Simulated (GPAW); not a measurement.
# CsPbBr3 (Pm-3m): dielectric function

Wanted: the dielectric function of CsPbBr3 (Pm-3m), with cost.

Method: LDA and many-body steps on it, plane waves, in GPAW 26.7.0.

## (1) The starting structure

Symmetry: Pm-3m, No. 221, cubic system. The conventional cell has a = 5.949 Å, b = 5.949 Å, c = 5.949 Å, α = 90.00°, β = 90.00°, γ = 90.00°. Nearest to Cs lie 12 Br at 4.21 Å. Nearest to Pb lie 6 Br at 2.97 Å. Nearest to Br lie 2 Pb at 2.97 Å and 4 Cs at 4.21 Å. Farther neighbours and most contacts between anions are not listed.

As a file:

```cif
data_structure
_symmetry_space_group_name_H-M 'Pm-3m'
_symmetry_Int_Tables_number 221
_cell_length_a 5.9486
_cell_length_b 5.9486
_cell_length_c 5.9486
_cell_angle_alpha 90.000
_cell_angle_beta 90.000
_cell_angle_gamma 90.000
_cell_volume 210.50
loop_
_atom_site_label
_atom_site_type_symbol
_atom_site_symmetry_multiplicity
_atom_site_Wyckoff_symbol
_atom_site_fract_x
_atom_site_fract_y
_atom_site_fract_z
_atom_site_occupancy
Cs1 Cs 1 a 0.00000 0.00000 0.00000 1
Pb1 Pb 1 b 0.50000 0.50000 0.50000 1
Br1 Br 3 c 0.50000 0.50000 0.00000 1
```

The cell and positions are those that the Materials Project relaxed with its own functionals (PBE, PBE+U or r2SCAN), kept fixed. Spin-orbit coupling is left out unless a step names it.

## (2) Empty states on the mesh, 4×4×4 mesh, 279 bands

This step: GPAW 26.7.0; DFT, LDA, plane waves, PAW.

The sums over transitions need many empty states on a uniform mesh; this step solves for them.

run.py

```python
import json
import numpy as np
from gpaw.mpi import world
from gpaw import GPAW

calc = GPAW('gs.gpw').fixed_density(kpts={'size': (4, 4, 4), 'gamma': True},
    nbands=325,
    convergence={'bands': 279},
    txt='nscf.txt')
calc.write('full.gpw', mode='all')
res = {}
kpts = calc.get_ibz_k_points()
res['kpts'] = kpts
res['eigenvalues'] = [calc.get_eigenvalues(kpt=k) for k in range(len(kpts))]
res['n_electrons'] = calc.get_number_of_electrons()

if world.rank == 0:
    with open('result.json', 'w') as f:
        json.dump(res, f, default=lambda x: x.tolist())
```

Launch:

```sh
> mpirun -n 4 gpaw python run.py
```

Numbers of over 12 decimals in the logs are rounded to 6 here.

Output:

```text
Diagonalizing LCAO Hamiltonian
Converting LCAO to pw mode
convergence criteria:
- Maximum integral of absolute [eigenst]ate change: 4e-08 eV^2 / valence electron
maximum number of iterations: 100

SCF iterations
|iter     |     time |      energy | eigst |  dens |
|iter:   1|  |             | +4.26 |       |
|iter:   2|  |             | +3.09 |       |
|iter:   3|  |             | +1.98 |       |
[...]
|iter:  17|  |             | -6.81 |       |
|iter:  18|  |             | -7.21 |       |
|iter:  19|  |             | -7.50c|       |
SCF steps: 19
  __  _  _
 | _ |_)|_||  |
 |__||  | ||/\| - 26.7.0

Input parameters:
  mode=PW(ecut=450.000000),
  convergence={'bands': 279},
  gpts=array([30, 30, 30]),
  kpts=MonkhorstPack(size=(4, 4, 4), gamma=True),
  maxiter=100,
  nbands=325,
  occupations=Occupations(name='fermi-dirac', width=0.001, fixmagmom=False),
  parallel={},
  xc=XC(name='LDA')
# Writing to full.gpw (mode='all')
  [... matrices ...]

timing:  # [seconds]
  Total: 0.219  # ━━━━━━━━━━━━━━━━━━━━━━━━━━━━━━━━━━━━━━━━━━━━━━━━━━━━━━━━━━━
```

Elapsed: 90 s, on 4 MPI ranks of AMD EPYC 9R14 (Zen 4), shared host; peak memory 1.1 GiB.

Numbers from this step:

- gap: 1.482 eV
- k of the valence top: 0.5, 0.5, 0.5
- k of the conduction bottom: 0.5, 0.5, 0.5
- least direct gap: 1.482 eV
- k points computed: 10
- lowest point of the top converged band, above the valence top: 60.6583 eV

On this mesh the gap is 1.482 eV.

## (3) RPA response

The response function is computed on a frequency grid, with local fields up to the given cutoff.

This step: linear response, RPA, on LDA, plane waves, PAW.

run.py

```python
import json
import numpy as np
from gpaw.mpi import world
from gpaw.response.df import DielectricFunction

df = DielectricFunction('full.gpw',
    ecut=50,
    nbands=279,
    eta=0.2,
    frequencies={'type': 'nonlinear', 'domega0': 0.05, 'omega2': 10.0},
    intraband=False,
    txt='df.txt')
res = {'optical': {}, 'eels': []}
for d in 'x':
    y0, y = df.get_dielectric_function(direction=d, xc='RPA', filename=None)
    res['optical'][d] = [y0.real, y0.imag, y.real, y.imag]
res['w'] = df.get_frequencies()
for q_c in [[0.25, 0, 0], [0.5, 0, 0], [0.75, 0, 0], [1.25, 0, 0]]:
    res['eels'].append(df.get_eels_spectrum(q_c=q_c, xc='RPA', filename=None))

if world.rank == 0:
    with open('result.json', 'w') as f:
        json.dump(res, f, default=lambda x: x.tolist())
```

Launch:

```sh
> mpirun -n 4 gpaw python run.py
```

Output:

```text
Using integrator: PointIntegrator
NonLinearFrequencyDescriptor(from 0.000 to 87.042 eV, 379 points)
Nonperiodic BCs:  [False False False]
Using integrator: PointIntegrator
NonLinearFrequencyDescriptor(from 0.000 to 87.042 eV, 379 points)
Nonperiodic BCs:  [False False False]

Calculating chi0 body with:
    Ground state adapter containing:
    Number of spins: 1
    Number of kpoints: 64
    Number of irreducible kpoints: 10
    Number of completely occupied states: 22
    Number of partially occupied states: 22
    Occupied states memory: 9.063720703125 M / cpu

    Linear response parametrization:
    q_c: [0.0, 0.0, 0.0]
    Number of frequency points: 379
    Planewave cutoff: 50.0
    Number of bands: 279
    Number of planewaves: 171
    Broadening (eta): 0.2
    comm.size: 4
    kncomm.size: 4
    blockcomm.size: 1

    Memory estimate of potentially large arrays:
        chi0_wGG: 169.103073 M / cpu
Integrating chi0 body.

Symmetries of q_c:
    Direct symmetries (Uq -> q): 48
    Indirect symmetries (TUq -> q): 0
In total 48 allowed symmetries.

  [... matrices ...]
10 groups of equivalent kpoints. 84.375% reduction.

Integral kind: spectral function

Calculating chi0 optical extensions with:
    Ground state adapter containing:
    Number of spins: 1
    Number of kpoints: 64
    Number of irreducible kpoints: 10
    Number of completely occupied states: 22
    Number of partially occupied states: 22
    Occupied states memory: 9.063720703125 M / cpu

    Linear response parametrization:
    Number of frequency points: 379
    Planewave cutoff: 50.0
    Number of bands: 279
    Number of planewaves: 171
    Broadening (eta): 0.2
Integrating chi0 head and wings.

Symmetries of q_c:
    Direct symmetries (Uq -> q): 48
    Indirect symmetries (TUq -> q): 0
In total 48 allowed symmetries.

  [... matrices ...]
10 groups of equivalent kpoints. 84.375% reduction.

Integral kind: spectral function wings

Calculating chi0 body with:
    Ground state adapter containing:
    Number of spins: 1
    Number of kpoints: 64
    Number of irreducible kpoints: 10
    Number of completely occupied states: 22
    Number of partially occupied states: 22
    Occupied states memory: 9.063720703125 M / cpu

    Linear response parametrization:
    q_c: [0.25, 0.0, 0.0]
    Number of frequency points: 379
    Planewave cutoff: 50.0
    Number of bands: 279
    Number of planewaves: 175
    Broadening (eta): 0.2
    comm.size: 4
    kncomm.size: 4
    blockcomm.size: 1

    Memory estimate of potentially large arrays:
        chi0_wGG: 177.106857 M / cpu
Integrating chi0 body.

Symmetries of q_c:
    Direct symmetries (Uq -> q): 8
    Indirect symmetries (TUq -> q): 0
In total 8 allowed symmetries.

  [... matrices ...]
24 groups of equivalent kpoints. 62.5% reduction.

Integral kind: spectral function

[... 3 further calls ...]
```

Run time: 49 s. Hardware: 4 MPI ranks; peak memory 3.4 GiB.

This step gave:

```
ε at zero frequency           : 5.915
the same without local fields : 6.604
```

The static value is 5.92.

The ε₂ has structure finer than the step of the table below, so its rows give means over 2 eV, whole bins alone (the curve runs from 0 to 39.8 eV). Peaks (eV: height): xx, no local fields 3.4: 7.68, 5.2: 3.28, 7.0: 3.93, 10.0: 2.79, 13.8: 2.59; xx, local fields 3.4: 7.36, 5.2: 2.85, 7.0: 2.78.

RPA, broadening 0.2 eV. The ε₂ by photon energy; means over each step:

| photon energy (eV) | xx, no local fields | xx, local fields |
| --- | --- | --- |
| 2 | 3.47 | 3.16 |
| 4 | 4.34 | 4.13 |
| 6 | 2.69 | 2.07 |
| 8 | 2.35 | 1.76 |
| 10 | 2.30 | 1.53 |
| 12 | 1.77 | 1.10 |
| 14 | 1.98 | 1.12 |
| 16 | 0.836 | 0.862 |
| 18 | 0.557 | 0.604 |
| 20 | 0.520 | 0.532 |
| 22 | 0.304 | 0.500 |
| 24 | 0.193 | 0.355 |
| 26 | 0.145 | 0.309 |
| 28 | 0.105 | 0.230 |
| 30 | 0.0902 | 0.200 |
| 32 | 0.0796 | 0.171 |
| 34 | 0.0675 | 0.125 |
| 36 | 0.0619 | 0.104 |
| 38 | 0.0539 | 0.0835 |

The loss function, xx has structure finer than the step of the table below, so its rows give means over 1 eV, whole bins alone (the curve runs from 0 to 39.8 eV). Peaks (eV: height): 4.4: 0.561, 5.8: 0.447, 8.4: 0.570, 11.8: 0.673, 17.4: 1.06, 22.2: 0.988, 24.4: 0.748.

Optical limit, local fields. Table of loss function, xx by energy loss; means over each step:

| energy loss (eV) | loss function, xx |
| --- | --- |
| 1 | 0.0160 |
| 2 | 0.0531 |
| 3 | 0.104 |
| 4 | 0.298 |
| 5 | 0.341 |
| 6 | 0.368 |
| 7 | 0.312 |
| 8 | 0.517 |
| 9 | 0.451 |
| 10 | 0.458 |
| 11 | 0.630 |
| 12 | 0.604 |
| 13 | 0.579 |
| 14 | 0.627 |
| 15 | 0.757 |
| 16 | 0.863 |
| 17 | 0.925 |
| 18 | 0.902 |
| 19 | 0.811 |
| 20 | 0.694 |
| 21 | 0.757 |
| 22 | 0.890 |
| 23 | 0.808 |
| 24 | 0.661 |
| 25 | 0.651 |
| 26 | 0.597 |
| 27 | 0.574 |
| 28 | 0.463 |
| 29 | 0.394 |
| 30 | 0.365 |
| 31 | 0.348 |
| 32 | 0.319 |
| 33 | 0.266 |
| 34 | 0.215 |
| 35 | 0.206 |
| 36 | 0.176 |
| 37 | 0.146 |
| 38 | 0.131 |
| 39 | 0.121 |

The -Im 1/eps(q) has structure finer than the step of the table below, so its rows give means over 2 eV, whole bins alone (the curve runs from 0 to 39.8 eV). Peaks (eV: height): q = 0.264 1/A 8.4: 0.509, 15.4: 0.887, 17.4: 1.01, 22.2: 0.961; q = 0.528 1/A 16.2: 0.854, 18.4: 0.896, 22.0: 0.922; q = 0.792 1/A 18.4: 0.815, 22.0: 0.895; q = 1.320 1/A 24.2: 0.708.

RPA, local fields; q along the first reciprocal vector. -Im 1/eps(q) against energy loss; means over each step:

| energy loss (eV) | q = 0.264 1/A | q = 0.528 1/A | q = 0.792 1/A | q = 1.320 1/A |
| --- | --- | --- | --- | --- |
| 2 | 0.0119 | 0.00496 | 0.00402 | 0.00193 |
| 4 | 0.0874 | 0.0483 | 0.0389 | 0.0168 |
| 6 | 0.272 | 0.116 | 0.0923 | 0.0494 |
| 8 | 0.436 | 0.353 | 0.203 | 0.0951 |
| 10 | 0.451 | 0.365 | 0.287 | 0.153 |
| 12 | 0.546 | 0.414 | 0.316 | 0.144 |
| 14 | 0.594 | 0.561 | 0.404 | 0.240 |
| 16 | 0.812 | 0.771 | 0.589 | 0.310 |
| 18 | 0.884 | 0.847 | 0.778 | 0.342 |
| 20 | 0.693 | 0.717 | 0.704 | 0.411 |
| 22 | 0.801 | 0.808 | 0.810 | 0.536 |
| 24 | 0.657 | 0.697 | 0.759 | 0.675 |
| 26 | 0.573 | 0.583 | 0.600 | 0.651 |
| 28 | 0.452 | 0.442 | 0.446 | 0.537 |
| 30 | 0.359 | 0.350 | 0.355 | 0.444 |
| 32 | 0.297 | 0.292 | 0.296 | 0.369 |
| 34 | 0.217 | 0.219 | 0.226 | 0.278 |
| 36 | 0.178 | 0.188 | 0.198 | 0.251 |
| 38 | 0.140 | 0.149 | 0.165 | 0.208 |

## (4) ALDA response

This step: linear response, ALDA, on LDA, plane waves, PAW.

run.py: that of step 3 with these lines changed.

```diff
@@ -14,7 +14,7 @@
 for d in 'x':
-    y0, y = df.get_dielectric_function(direction=d, xc='RPA', filename=None)
+    y0, y = df.get_dielectric_function(direction=d, xc='ALDA', filename=None)
     res['optical'][d] = [y0.real, y0.imag, y.real, y.imag]
 res['w'] = df.get_frequencies()
-for q_c in [[0.25, 0, 0], [0.5, 0, 0], [0.75, 0, 0], [1.25, 0, 0]]:
-    res['eels'].append(df.get_eels_spectrum(q_c=q_c, xc='RPA', filename=None))
+for q_c in [[0.75, 0, 0]]:
+    res['eels'].append(df.get_eels_spectrum(q_c=q_c, xc='ALDA', filename=None))
```

Launch:

```sh
> mpirun -n 4 gpaw python run.py
```

Output:

```text
Using integrator: PointIntegrator
NonLinearFrequencyDescriptor(from 0.000 to 87.042 eV, 379 points)
Nonperiodic BCs:  [False False False]
Using integrator: PointIntegrator
NonLinearFrequencyDescriptor(from 0.000 to 87.042 eV, 379 points)
Nonperiodic BCs:  [False False False]

Calculating chi0 body with:
    Ground state adapter containing:
    Number of spins: 1
    Number of kpoints: 64
    Number of irreducible kpoints: 10
    Number of completely occupied states: 22
    Number of partially occupied states: 22
    Occupied states memory: 9.063720703125 M / cpu

    Linear response parametrization:
    q_c: [0.0, 0.0, 0.0]
    Number of frequency points: 379
    Planewave cutoff: 50.0
    Number of bands: 279
    Number of planewaves: 171
    Broadening (eta): 0.2
    comm.size: 4
    kncomm.size: 4
    blockcomm.size: 1

    Memory estimate of potentially large arrays:
        chi0_wGG: 169.103073 M / cpu
Integrating chi0 body.

Symmetries of q_c:
    Direct symmetries (Uq -> q): 48
    Indirect symmetries (TUq -> q): 0
In total 48 allowed symmetries.

  [... matrices ...]
10 groups of equivalent kpoints. 84.375% reduction.

Integral kind: spectral function

Calculating chi0 optical extensions with:
    Ground state adapter containing:
    Number of spins: 1
    Number of kpoints: 64
    Number of irreducible kpoints: 10
    Number of completely occupied states: 22
    Number of partially occupied states: 22
    Occupied states memory: 9.063720703125 M / cpu

    Linear response parametrization:
    Number of frequency points: 379
    Planewave cutoff: 50.0
    Number of bands: 279
    Number of planewaves: 171
    Broadening (eta): 0.2
Integrating chi0 head and wings.

Symmetries of q_c:
    Direct symmetries (Uq -> q): 48
    Indirect symmetries (TUq -> q): 0
[...]
(l,m)   max weight  avg weight  included
[...]
In total: 1.000000 of the surface norm square is covered on average
      In total: 1.000000 of the surface norm square could be covered on average

    RSHE of atom 2
      (l,m)   max weight  avg weight  included
[...]
[... further lines of this kind ...]
      In total: 1.000000 of the surface norm square is covered on average
      In total: 1.000000 of the surface norm square could be covered on average

[...]
(4,-2)  0.00000000  0.00000000  yes
      (4,-1)  0.00000000  0.00000000  yes
[...]
[... further lines of this kind ...]
[...]
[... matrices ...]

Calculating chi0 body with:
    Ground state adapter containing:
    Number of spins: 1
    Number of kpoints: 64
    Number of irreducible kpoints: 10
    Number of completely occupied states: 22
    Number of partially occupied states: 22
    Occupied states memory: 9.063720703125 M / cpu

    Linear response parametrization:
    q_c: [0.75, 0.0, 0.0]
    Number of frequency points: 379
    Planewave cutoff: 50.0
    Number of bands: 279
    Number of planewaves: 175
    Broadening (eta): 0.2
    comm.size: 4
    kncomm.size: 4
    blockcomm.size: 1

    Memory estimate of potentially large arrays:
        chi0_wGG: 177.106857 M / cpu
Integrating chi0 body.

Symmetries of q_c:
    Direct symmetries (Uq -> q): 8
    Indirect symmetries (TUq -> q): 0
In total 8 allowed symmetries.

  [... matrices ...]
24 groups of equivalent kpoints. 62.5% reduction.

Integral kind: spectral function

Calculating ALDA kernel
Calculating f(G)
    Calculating PAW corrections

[...]
RSHE of atom 3
      (l,m)   max weight  avg weight  included
      In total: 1.000000 of the surface norm square is covered on average
      In total: 1.000000 of the surface norm square could be covered on average

    RSHE of atom 4
      (l,m)   max weight  avg weight  included
      In total: 1.000000 of the surface norm square is covered on average
      In total: 1.000000 of the surface norm square could be covered on average
```

Run time: 32 s. Hardware: 4 MPI ranks; peak memory 3.6 GiB; 2.1 min of CPU time.

This step gave:

- ε at zero frequency: 6.218
- the same without local fields: 6.604

The static value is 6.22.

The ε₂ has structure finer than the step of the table below, so its rows give means over 1 eV, whole bins alone (the curve runs from 0 to 39.8 eV). Peaks (eV: height): xx, no local fields 3.4: 7.68, 5.2: 3.28, 7.0: 3.93, 10.0: 2.79, 13.8: 2.59; xx, local fields 3.4: 7.63, 5.2: 3.29, 7.0: 3.20.

ALDA, broadening 0.2 eV. ε₂ against photon energy; means over each step:

| photon energy (eV) | xx, no local fields | xx, local fields |
| --- | --- | --- |
| 1 | 0.852 | 0.826 |
| 2 | 3.48 | 3.39 |
| 3 | 6.40 | 6.35 |
| 4 | 4.07 | 3.95 |
| 5 | 2.41 | 2.38 |
| 6 | 2.21 | 1.89 |
| 7 | 3.37 | 2.74 |
| 8 | 2.12 | 1.66 |
| 9 | 2.05 | 1.44 |
| 10 | 2.51 | 1.81 |
| 11 | 1.83 | 1.36 |
| 12 | 1.64 | 1.24 |
| 13 | 2.23 | 1.27 |
| 14 | 2.19 | 1.32 |
| 15 | 1.05 | 1.10 |
| 16 | 0.847 | 0.828 |
| 17 | 0.660 | 0.730 |
| 18 | 0.544 | 0.562 |
| 19 | 0.535 | 0.522 |
| 20 | 0.558 | 0.569 |
| 21 | 0.426 | 0.564 |
| 22 | 0.291 | 0.493 |
| 23 | 0.226 | 0.336 |
| 24 | 0.199 | 0.329 |
| 25 | 0.164 | 0.284 |
| 26 | 0.142 | 0.262 |
| 27 | 0.122 | 0.236 |
| 28 | 0.102 | 0.196 |
| 29 | 0.0975 | 0.184 |
| 30 | 0.0915 | 0.181 |
| 31 | 0.0856 | 0.167 |
| 32 | 0.0821 | 0.153 |
| 33 | 0.0636 | 0.122 |
| 34 | 0.0695 | 0.112 |
| 35 | 0.0705 | 0.108 |
| 36 | 0.0596 | 0.0919 |
| 37 | 0.0555 | 0.0803 |
| 38 | 0.0533 | 0.0765 |
| 39 | 0.0548 | 0.0702 |

## (5) RPA response, local-field cutoff (4×4×4 mesh, 279 bands, screening to 5 eV, broadening 0.2 eV)

This step: linear response, RPA, on LDA, plane waves, PAW.

run.py: that of step 4 with these lines changed.

```diff
@@ -6,3 +6,3 @@
 df = DielectricFunction('full.gpw',
-    ecut=50,
+    ecut=5,
     nbands=279,
@@ -14,3 +14,3 @@
 for d in 'x':
-    y0, y = df.get_dielectric_function(direction=d, xc='ALDA', filename=None)
+    y0, y = df.get_dielectric_function(direction=d, xc='RPA', filename=None)
     res['optical'][d] = [y0.real, y0.imag, y.real, y.imag]
@@ -18,3 +18,3 @@
 for q_c in [[0.75, 0, 0]]:
-    res['eels'].append(df.get_eels_spectrum(q_c=q_c, xc='ALDA', filename=None))
+    res['eels'].append(df.get_eels_spectrum(q_c=q_c, xc='RPA', filename=None))
```

Launch:

```sh
> mpirun -n 4 gpaw python run.py
```

Output:

```text
Using integrator: PointIntegrator
NonLinearFrequencyDescriptor(from 0.000 to 87.042 eV, 379 points)
Nonperiodic BCs:  [False False False]
Using integrator: PointIntegrator
NonLinearFrequencyDescriptor(from 0.000 to 87.042 eV, 379 points)
Nonperiodic BCs:  [False False False]

Calculating chi0 body with:
    Ground state adapter containing:
    Number of spins: 1
    Number of kpoints: 64
    Number of irreducible kpoints: 10
    Number of completely occupied states: 22
    Number of partially occupied states: 22
    Occupied states memory: 9.063720703125 M / cpu

    Linear response parametrization:
    q_c: [0.0, 0.0, 0.0]
    Number of frequency points: 379
    Planewave cutoff: 5.0
    Number of bands: 279
    Number of planewaves: 7
    Broadening (eta): 0.2
    comm.size: 4
    kncomm.size: 4
    blockcomm.size: 1

    Memory estimate of potentially large arrays:
        chi0_wGG: 0.283371 M / cpu
Integrating chi0 body.

Symmetries of q_c:
    Direct symmetries (Uq -> q): 48
    Indirect symmetries (TUq -> q): 0
In total 48 allowed symmetries.

  [... matrices ...]
10 groups of equivalent kpoints. 84.375% reduction.

Integral kind: spectral function

Calculating chi0 optical extensions with:
    Ground state adapter containing:
    Number of spins: 1
    Number of kpoints: 64
    Number of irreducible kpoints: 10
    Number of completely occupied states: 22
    Number of partially occupied states: 22
    Occupied states memory: 9.063720703125 M / cpu

    Linear response parametrization:
    Number of frequency points: 379
    Planewave cutoff: 5.0
    Number of bands: 279
    Number of planewaves: 7
    Broadening (eta): 0.2
Integrating chi0 head and wings.

Symmetries of q_c:
    Direct symmetries (Uq -> q): 48
    Indirect symmetries (TUq -> q): 0
In total 48 allowed symmetries.

  [... matrices ...]
10 groups of equivalent kpoints. 84.375% reduction.

Integral kind: spectral function wings

Calculating chi0 body with:
    Ground state adapter containing:
    Number of spins: 1
    Number of kpoints: 64
    Number of irreducible kpoints: 10
    Number of completely occupied states: 22
    Number of partially occupied states: 22
    Occupied states memory: 9.063720703125 M / cpu

    Linear response parametrization:
    q_c: [0.75, 0.0, 0.0]
    Number of frequency points: 379
    Planewave cutoff: 5.0
    Number of bands: 279
    Number of planewaves: 6
    Broadening (eta): 0.2
    comm.size: 4
    kncomm.size: 4
    blockcomm.size: 1

    Memory estimate of potentially large arrays:
        chi0_wGG: 0.208191 M / cpu
Integrating chi0 body.

Symmetries of q_c:
    Direct symmetries (Uq -> q): 8
    Indirect symmetries (TUq -> q): 0
In total 8 allowed symmetries.

  [... matrices ...]
24 groups of equivalent kpoints. 62.5% reduction.

Integral kind: spectral function
```

The job ended after 19 s (4 MPI ranks; peak memory 1.8 GiB).

Numbers from this step:

```
ε at zero frequency           : 6.566
the same without local fields : 6.604
```

The static value is 6.57.

The ε₂ has structure finer than the step of the table below, so its rows give means over 1 eV, whole bins alone (the curve runs from 0 to 39.8 eV). Peaks (eV: height): xx, no local fields 3.4: 7.68, 5.2: 3.28, 7.0: 3.93, 10.0: 2.79, 13.8: 2.59; xx, local fields 3.4: 7.72, 5.2: 3.25, 7.0: 3.52, 13.0: 2.60.

RPA, broadening 0.2 eV. ε₂ against photon energy; means over each step:

| photon energy (eV) | xx, no local fields | xx, local fields |
| --- | --- | --- |
| 1 | 0.852 | 0.851 |
| 2 | 3.48 | 3.48 |
| 3 | 6.40 | 6.43 |
| 4 | 4.07 | 4.14 |
| 5 | 2.41 | 2.43 |
| 6 | 2.21 | 2.07 |
| 7 | 3.37 | 3.03 |
| 8 | 2.12 | 1.94 |
| 9 | 2.05 | 1.96 |
| 10 | 2.51 | 2.30 |
| 11 | 1.83 | 1.79 |
| 12 | 1.64 | 2.13 |
| 13 | 2.23 | 2.48 |
| 14 | 2.19 | 1.95 |
| 15 | 1.05 | 1.06 |
| 16 | 0.847 | 0.848 |
| 17 | 0.660 | 0.659 |
| 18 | 0.544 | 0.542 |
| 19 | 0.535 | 0.536 |
| 20 | 0.558 | 0.557 |
| 21 | 0.426 | 0.428 |
| 22 | 0.291 | 0.280 |
| 23 | 0.226 | 0.229 |
| 24 | 0.199 | 0.198 |
| 25 | 0.164 | 0.163 |
| 26 | 0.142 | 0.142 |
| 27 | 0.122 | 0.119 |
| 28 | 0.102 | 0.100 |
| 29 | 0.0975 | 0.0971 |
| 30 | 0.0915 | 0.0896 |
| 31 | 0.0856 | 0.0817 |
| 32 | 0.0821 | 0.0805 |
| 33 | 0.0636 | 0.0631 |
| 34 | 0.0695 | 0.0675 |
| 35 | 0.0705 | 0.0699 |
| 36 | 0.0596 | 0.0601 |
| 37 | 0.0555 | 0.0560 |
| 38 | 0.0533 | 0.0522 |
| 39 | 0.0548 | 0.0545 |

(Part 1 of 2 ends here.)

[Paths, hosts, dates, memory and timing lines, banners, echoed tables and standing remarks are left out of the program output.]

[Logs are printed without paths, hosts, clocks, repeated set-up lines and the standing remarks that a program may print on its own settings, such as how far it seeks lower states.]

[Runs of the session that timed out or met a known fault of the program may be left out.]

[Hosts, paths, dates, database ids (printed as entryN), source tags and the programs' standing remarks are cut or masked in the printed files.]
